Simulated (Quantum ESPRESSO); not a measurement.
# Grüneisen parameters and expansion of GaP (F-43m), part 2 of 8

Wanted: mode Grüneisen parameters of GaP and a free-energy fit over volumes.

Experimental results on record:
- volume expansion coefficient 15.9 1e-6/K, heat capacity C_P per formula unit 44.2 J/mol/K and bulk modulus 88.7 GPa near room temperature (given in “High-Throughput Prediction of Finite-Temperature Properties using the Quasi-Harmonic Approximation”, 2016, arXiv:1603.06924)

Quantum ESPRESSO 7.5; DFT PBE, scalar-relativistic, plane waves, GBRV ultrasoft pseudopotentials.

So far, gap on the k-mesh (eV): step 2 (a first coarse run) 1.66.

### 3. Relaxation

Phonons are second derivatives about a minimum, so cell and atoms are relaxed first, inside the symmetry of the start.

relax.in

```
 &control
    calculation='vc-relax',
    prefix='x',
    outdir='./tmp',
    pseudo_dir='./pseudo',
    tprnfor=.true.,
    tstress=.true.,
    forc_conv_thr=2.0d-05,
    etot_conv_thr=1.0d-07,
    nstep=40,
 /
 &system
    ibrav=0,
    nat=2,
    ntyp=2,
    ecutwfc=45.0,
    ecutrho=270.0,
    occupations='fixed',
    nbnd=14,
 /
 &electrons
    conv_thr=1.0d-11,
    mixing_beta=0.7,
    electron_maxstep=100,
 /
 &ions
 /
 &cell
    press_conv_thr=0.1,
 /
ATOMIC_SPECIES
 Ga     69.7230  Ga.upf
 P      30.9738  P.upf
CELL_PARAMETERS angstrom
     0.000000000    2.725250000    2.725250000
     2.725250000    0.000000000    2.725250000
     2.725250000    2.725250000    0.000000000
ATOMIC_POSITIONS crystal
 Ga     0.000000000   0.000000000   0.000000000
 P      0.250000000   0.250000000   0.250000000
K_POINTS automatic
 8 8 8 0 0 0
```

On the command line:

```console
OMP_NUM_THREADS=1 mpirun -n 8 pw.x -nk 8 -in relax.in > relax.out
```

The program printed:

```text
[banner, memory and clock lines left out]
Program PWSCF v.7.5

     Message from routine setup:
     using ibrav=0 with symmetry is DISCOURAGED, use correct ibrav instead

     G-vector sticks info

     bravais-lattice index     =            0
     lattice parameter (alat)  =       7.2832  a.u.
     unit-cell volume          =     273.1780 (a.u.)^3
     number of atoms/cell      =            2
     number of atomic types    =            2
     number of electrons       =        24.00
     number of Kohn-Sham states=           14
     kinetic-energy cutoff     =      45.0000  Ry
     charge density cutoff     =     270.0000  Ry
     scf convergence threshold =      1.0E-11
     mixing beta               =       0.7000
     number of iterations used =            8  plain     mixing
     energy convergence thresh.=      1.0E-07
     force convergence thresh. =      2.0E-05
     press convergence thresh. =      1.0E-01
     Exchange-correlation=  SLA  PW   PBX  PBC
                           (   1   4   3   4   0   0   0)
     nstep                     =           40

     celldm(1)=   7.283166  celldm(2)=   0.000000  celldm(3)=   0.000000
     celldm(4)=   0.000000  celldm(5)=   0.000000  celldm(6)=   0.000000

     crystal axes: (cart. coord. in units of alat)
               a(1) = (   0.000000   0.707107   0.707107 )
               a(2) = (   0.707107   0.000000   0.707107 )
               a(3) = (   0.707107   0.707107   0.000000 )

     reciprocal axes: (cart. coord. in units 2 pi/alat)
               b(1) = ( -0.707107  0.707107  0.707107 )
               b(2) = (  0.707107 -0.707107  0.707107 )
               b(3) = (  0.707107  0.707107 -0.707107 )

     PseudoPot. # 1 for Ga read from file:
     ./pseudo/Ga.upf
     Pseudo is Ultrasoft + core correction, Zval = 19.0
     Using radial grid of  871 points,  6 beta functions with:
                l(1) =   0
                l(2) =   0
                l(3) =   1
                l(4) =   1
                l(5) =   2
                l(6) =   2
     Q(r) pseudized with  8 coefficients,  rinner =    1.250   1.250   1.250
                                                       1.250   1.250

     PseudoPot. # 2 for P  read from file:
     ./pseudo/P.upf
     Pseudo is Ultrasoft + core correction, Zval =  5.0
     Using radial grid of  903 points,  6 beta functions with:
                l(1) =   0
                l(2) =   0
                l(3) =   1
                l(4) =   1
                l(5) =   2
                l(6) =   2
     Q(r) pseudized with  8 coefficients,  rinner =    1.300   1.300   1.300
                                                       1.300   1.300

     atomic species   valence    mass     pseudopotential
     Ga               19.00    69.72300     Ga( 1.00)
     P                 5.00    30.97380     P ( 1.00)

     24 Sym. Ops. (no inversion) found

   Cartesian axes

     site n.     atom                  positions (alat units)
         1        Ga     tau(   1) = (   0.0000000   0.0000000   0.0000000  )
         2        P      tau(   2) = (   0.3535534   0.3535534   0.3535534  )

     number of k points=    29
                       cart. coord. in units 2pi/alat
        k(    1) = (   0.0000000   0.0000000   0.0000000), wk =   0.0039062
        k(    2) = (   0.0883883   0.0883883  -0.0883883), wk =   0.0312500
        k(    3) = (   0.1767767   0.1767767  -0.1767767), wk =   0.0312500
        k(    4) = (   0.2651650   0.2651650  -0.2651650), wk =   0.0312500
        k(    5) = (  -0.3535534  -0.3535534   0.3535534), wk =   0.0156250
        k(    6) = (   0.1767767   0.0000000   0.0000000), wk =   0.0234375
        k(    7) = (   0.2651650   0.0883883  -0.0883883), wk =   0.0937500
        k(    8) = (   0.3535534   0.1767767  -0.1767767), wk =   0.0937500
        k(    9) = (  -0.2651650  -0.4419417   0.4419417), wk =   0.0937500
        k(   10) = (  -0.1767767  -0.3535534   0.3535534), wk =   0.0937500
        k(   11) = (  -0.0883883  -0.2651650   0.2651650), wk =   0.0937500
        k(   12) = (   0.0000000  -0.1767767   0.1767767), wk =   0.0468750
        k(   13) = (   0.3535534   0.0000000   0.0000000), wk =   0.0234375
        k(   14) = (   0.4419417   0.0883883  -0.0883883), wk =   0.0937500
        k(   15) = (  -0.1767767  -0.5303301   0.5303301), wk =   0.0937500
        k(   16) = (  -0.0883883  -0.4419417   0.4419417), wk =   0.0937500
[...]
Dense  grid:    20395 G-vectors     FFT dimensions: (  40,  40,  40)

     Smooth grid:    11113 G-vectors     FFT dimensions: (  32,  32,  32)

     Initial potential from superposition of free atoms

     starting charge      22.9998, renormalised to      24.0000
     Starting wfcs are   16 randomized atomic wfcs

     per-process dynamical memory:    29.7 Mb

     Self-consistent Calculation

     iteration #  1     ecut=    45.00 Ry     beta= 0.70
     Davidson diagonalization with overlap
     ethr =  1.00E-02,  avg # of iterations =  3.1

     total energy              =    -426.28246989 Ry
     estimated scf accuracy    <       7.01244946 Ry

     iteration #  2     ecut=    45.00 Ry     beta= 0.70
     Davidson diagonalization with overlap
     ethr =  1.00E-02,  avg # of iterations =  3.1

     total energy              =    -430.18505344 Ry
     estimated scf accuracy    <       6.97925871 Ry

     iteration #  3     ecut=    45.00 Ry     beta= 0.70
     Davidson diagonalization with overlap
     ethr =  1.00E-02,  avg # of iterations =  2.2

     total energy              =    -430.93555404 Ry
     estimated scf accuracy    <       0.47722896 Ry

     iteration #  4     ecut=    45.00 Ry     beta= 0.70
     Davidson diagonalization with overlap
     ethr =  1.99E-03,  avg # of iterations =  1.9

     total energy              =    -430.89669449 Ry
     estimated scf accuracy    <       0.12984004 Ry

     iteration #  5     ecut=    45.00 Ry     beta= 0.70
     Davidson diagonalization with overlap
     ethr =  5.41E-04,  avg # of iterations =  2.1

     total energy              =    -430.92103311 Ry
     estimated scf accuracy    <       0.00217730 Ry

     iteration #  6     ecut=    45.00 Ry     beta= 0.70
     Davidson diagonalization with overlap
     ethr =  9.07E-06,  avg # of iterations =  5.8

     total energy              =    -430.92216939 Ry
     estimated scf accuracy    <       0.00010478 Ry

     iteration #  7     ecut=    45.00 Ry     beta= 0.70
     Davidson diagonalization with overlap
     ethr =  4.37E-07,  avg # of iterations =  4.1

     total energy              =    -430.92218896 Ry
     estimated scf accuracy    <       0.00007742 Ry

[...]
PseudoPot. # 2 for P  read from file:
     ./pseudo/P.upf
     Pseudo is Ultrasoft + core correction, Zval =  5.0
     Using radial grid of  903 points,  6 beta functions with:
                l(1) =   0
                l(2) =   0
                l(3) =   1
                l(4) =   1
                l(5) =   2
                l(6) =   2
     Q(r) pseudized with  8 coefficients,  rinner =    1.300   1.300   1.300
                                                       1.300   1.300

     atomic species   valence    mass     pseudopotential
     Ga               19.00    69.72300     Ga( 1.00)
     P                 5.00    30.97380     P ( 1.00)

     24 Sym. Ops. (no inversion) found

   Cartesian axes

     site n.     atom                  positions (alat units)
         1        Ga     tau(   1) = (   0.0000000  -0.0000000  -0.0000000  )
         2        P      tau(   2) = (   0.3564365   0.3564365   0.3564365  )

     number of k points=    29
                       cart. coord. in units 2pi/alat
[...]
k(   22) = (   0.3506936   0.1753468  -0.0000000), wk =   0.0937500
        k(   23) = (  -0.2630202  -0.4383670   0.6137137), wk =   0.1875000
        k(   24) = (  -0.1753468  -0.3506936   0.5260404), wk =   0.0937500
        k(   25) = (  -0.1753468  -0.5260404   0.7013871), wk =   0.0937500
        k(   26) = (  -0.0876734  -0.4383670   0.6137137), wk =   0.1875000
        k(   27) = (   0.0000000  -0.3506936   0.5260404), wk =   0.0937500
        k(   28) = (  -0.7013871   0.1753468   0.0000000), wk =   0.0468750
        k(   29) = (  -0.7013871   0.3506936  -0.0000000), wk =   0.0234375

     Dense  grid:    20875 G-vectors     FFT dimensions: (  40,  40,  40)

     Smooth grid:    11527 G-vectors     FFT dimensions: (  32,  32,  32)

     Initial potential from superposition of free atoms

     starting charge      22.9998, renormalised to      24.0000
     Starting wfcs are   16 randomized atomic wfcs

     per-process dynamical memory:    33.1 Mb

     Self-consistent Calculation

[...]
c_bands:  1 eigenvalues not converged
     c_bands:  1 eigenvalues not converged
[...]
total energy              =    -430.92287757 Ry
[...]
iteration # 16     ecut=    45.00 Ry     beta= 0.70
     Davidson diagonalization with overlap
     ethr =  3.64E-13,  avg # of iterations =  6.4

     total energy              =    -430.92287757 Ry
     estimated scf accuracy    <          3.4E-11 Ry

     iteration # 17     ecut=    45.00 Ry     beta= 0.70
     Davidson diagonalization with overlap
     ethr =  1.41E-13,  avg # of iterations =  3.3

     total energy              =    -430.92287757 Ry
     estimated scf accuracy    <          2.6E-10 Ry

     iteration # 18     ecut=    45.00 Ry     beta= 0.70
     Davidson diagonalization with overlap
     ethr =  1.41E-13,  avg # of iterations =  3.3

     total energy              =    -430.92287757 Ry
     estimated scf accuracy    <          2.0E-10 Ry

     iteration # 19     ecut=    45.00 Ry     beta= 0.70
     Davidson diagonalization with overlap
     ethr =  1.41E-13,  avg # of iterations =  2.4

     total energy              =    -430.92287757 Ry
     estimated scf accuracy    <          5.3E-13 Ry

     iteration # 20     ecut=    45.00 Ry     beta= 0.70
     Davidson diagonalization with overlap
     ethr =  1.00E-13,  avg # of iterations =  1.0

     total energy              =    -430.92287757 Ry
     estimated scf accuracy    <          7.6E-13 Ry

     iteration # 21     ecut=    45.00 Ry     beta= 0.70
     Davidson diagonalization with overlap
     ethr =  1.00E-13,  avg # of iterations =  1.0

     total energy              =    -430.92287757 Ry
     estimated scf accuracy    <          7.6E-13 Ry

     iteration # 22     ecut=    45.00 Ry     beta= 0.70
     Davidson diagonalization with overlap
     ethr =  1.00E-13,  avg # of iterations =  1.0

     total energy              =    -430.92287757 Ry
     estimated scf accuracy    <          1.0E-13 Ry

     iteration # 23     ecut=    45.00 Ry     beta= 0.70
     Davidson diagonalization with overlap
     ethr =  1.00E-13,  avg # of iterations =  1.0

     End of self-consistent calculation

          k = 0.0000 0.0000 0.0000 (  1411 PWs)   bands (ev):

[...]
k = 0.2630 0.2630-0.2630 (  1423 PWs)   bands (ev):

[...]
k = 0.1753 0.0000-0.0000 (  1427 PWs)   bands (ev):

[...]
k = 0.2630 0.0877-0.0877 (  1420 PWs)   bands (ev):

[...]
k = 0.3507 0.1753-0.1753 (  1424 PWs)   bands (ev):

[...]
k = 0.3507 0.0000-0.0000 (  1427 PWs)   bands (ev):

[...]
k = 0.4384 0.0877-0.0877 (  1423 PWs)   bands (ev):

[...]
k =-0.0000-0.3507 0.3507 (  1428 PWs)   bands (ev):

[...]
k = 0.5260 0.0000-0.0000 (  1419 PWs)   bands (ev):

[...]
k =-0.0877-0.6137 0.6137 (  1430 PWs)   bands (ev):

[...]
k =-0.0000-0.5260 0.5260 (  1422 PWs)   bands (ev):

[...]
k =-0.7014-0.0000 0.0000 (  1428 PWs)   bands (ev):

[...]
k = 0.3507 0.1753-0.0000 (  1421 PWs)   bands (ev):

   -86.5945 -86.5943 -86.5943  -7.0987  -7.0106  -7.0069  -6.9522  -6.9339
[...]
k =-0.2630-0.4384 0.6137 (  1430 PWs)   bands (ev):

   -86.5947 -86.5945 -86.5943  -7.1134  -7.0071  -6.9984  -6.9502  -6.9339
[...]
k =-0.1753-0.3507 0.5260 (  1440 PWs)   bands (ev):

   -86.5948 -86.5946 -86.5945  -7.1188  -7.0065  -6.9954  -6.9469  -6.9355
[...]
k =-0.1753-0.5260 0.7014 (  1436 PWs)   bands (ev):

   -86.5947 -86.5946 -86.5944  -7.1276  -6.9943  -6.9862  -6.9621  -6.9285
    -2.6727   1.6567   4.4422   5.0001  10.2428  10.8647

          k =-0.0877-0.4384 0.6137 (  1428 PWs)   bands (ev):

   -86.5946 -86.5944 -86.5943  -7.1282  -6.9982  -6.9830  -6.9572  -6.9323
    -2.1743   1.0811   3.8106   4.8215  10.6273  12.2298

          k = 0.0000-0.3507 0.5260 (  1437 PWs)   bands (ev):

   -86.5947 -86.5945 -86.5945  -7.1223  -7.0033  -6.9873  -6.9518  -6.9361
    -2.3493   1.2764   3.6633   5.1666  10.9942  12.8351

          k =-0.7014 0.1753 0.0000 (  1424 PWs)   bands (ev):

   -86.5945 -86.5944 -86.5943  -7.1386  -6.9863  -6.9787  -6.9652  -6.9269
    -2.0072   0.8545   4.3437   4.4196  10.1988  10.3367

          k =-0.7014 0.3507-0.0000 (  1424 PWs)   bands (ev):

   -86.5945 -86.5944 -86.5944  -7.1287  -6.9996  -6.9796  -6.9563  -6.9341
    -1.9647   0.9592   3.9467   4.1038  12.1022  12.1608

     highest occupied, lowest unoccupied level (ev):     7.4047    9.0051

!    total energy              =    -430.92287757 Ry
     estimated scf accuracy    <          4.3E-15 Ry

     The total energy is the sum of the following terms:
     one-electron contribution =    -399.02733676 Ry
     hartree contribution      =     207.69058841 Ry
     xc contribution           =     -54.48071507 Ry
     ewald contribution        =    -185.10541415 Ry

     convergence has been achieved in  23 iterations

     Forces acting on atoms (cartesian axes, Ry/au):

     atom    1 type  1   force =    -0.00000000   -0.00000000    0.00000000
     atom    2 type  2   force =    -0.00000000   -0.00000000    0.00000000

     Total force =     0.000000     Total SCF correction =     0.000000

     Computing stress (Cartesian axis) and pressure

          total   stress  (Ry/bohr**3)                   (kbar)     P=        0.37
   0.00000255   0.00000000   0.00000000            0.37        0.00        0.00
   0.00000000   0.00000255   0.00000000            0.00        0.37        0.00
   0.00000000   0.00000000   0.00000255            0.00        0.00        0.37

     XML data file, charge density, pseudopotentials, collected wavefunctions
```

Elapsed: 15 s, on 8 MPI ranks of Arm Neoverse V1, shared host; 1.9 min of CPU time.

Relaxation path:

```csv
step,energy less that of the first step (eV),largest force (eV/Å),volume (Å³)
1,0.0000,0.0000,40.48
2,-0.0042,0.0000,40.91
3,-0.0062,0.0000,41.38
4,-0.0063,0.0000,41.48
5,-0.0063,0.0000,41.48
6,-0.0092,0.0000,41.48
```

```csv
"conventional cell, symmetrised",before,after,change
a (Å),5.451,5.495,+0.8 %
b (Å),5.451,5.495,+0.8 %
c (Å),5.451,5.495,+0.8 %
volume (Å³/atom),20.24,20.74,+2.5 %
```

Final coordinates:

```
Ga P
1.0
     0.00000    2.74747    2.74747
     2.74747    0.00000    2.74747
     2.74747    2.74747    0.00000
Ga P
1 1
Direct
  0.00000 0.00000 0.00000
  0.25000 0.25000 0.25000
```

Numbers from this step:

```
volume per atom   : 20.74 Å³
pressure          : 0.037 GPa
gap on the k-mesh : 1.600 eV
```

After the last step pw.x solved the final cell once more on a basis chosen for it, which moves the energy without moving the atoms.

(Part 2 of 8 ends here.)

[Logs are printed without paths, hosts, clocks, repeated set-up lines and the standing remarks that a program may print on its own settings, such as how far it seeks lower states.]

[Hosts, paths, dates, database ids (printed as entryN), source tags and the programs' standing remarks are cut or masked in the printed files.]

[A step with changed settings may run another functional than the one named; its input shows which.]

[Of the runs on displaced cells, only some may be shown.]
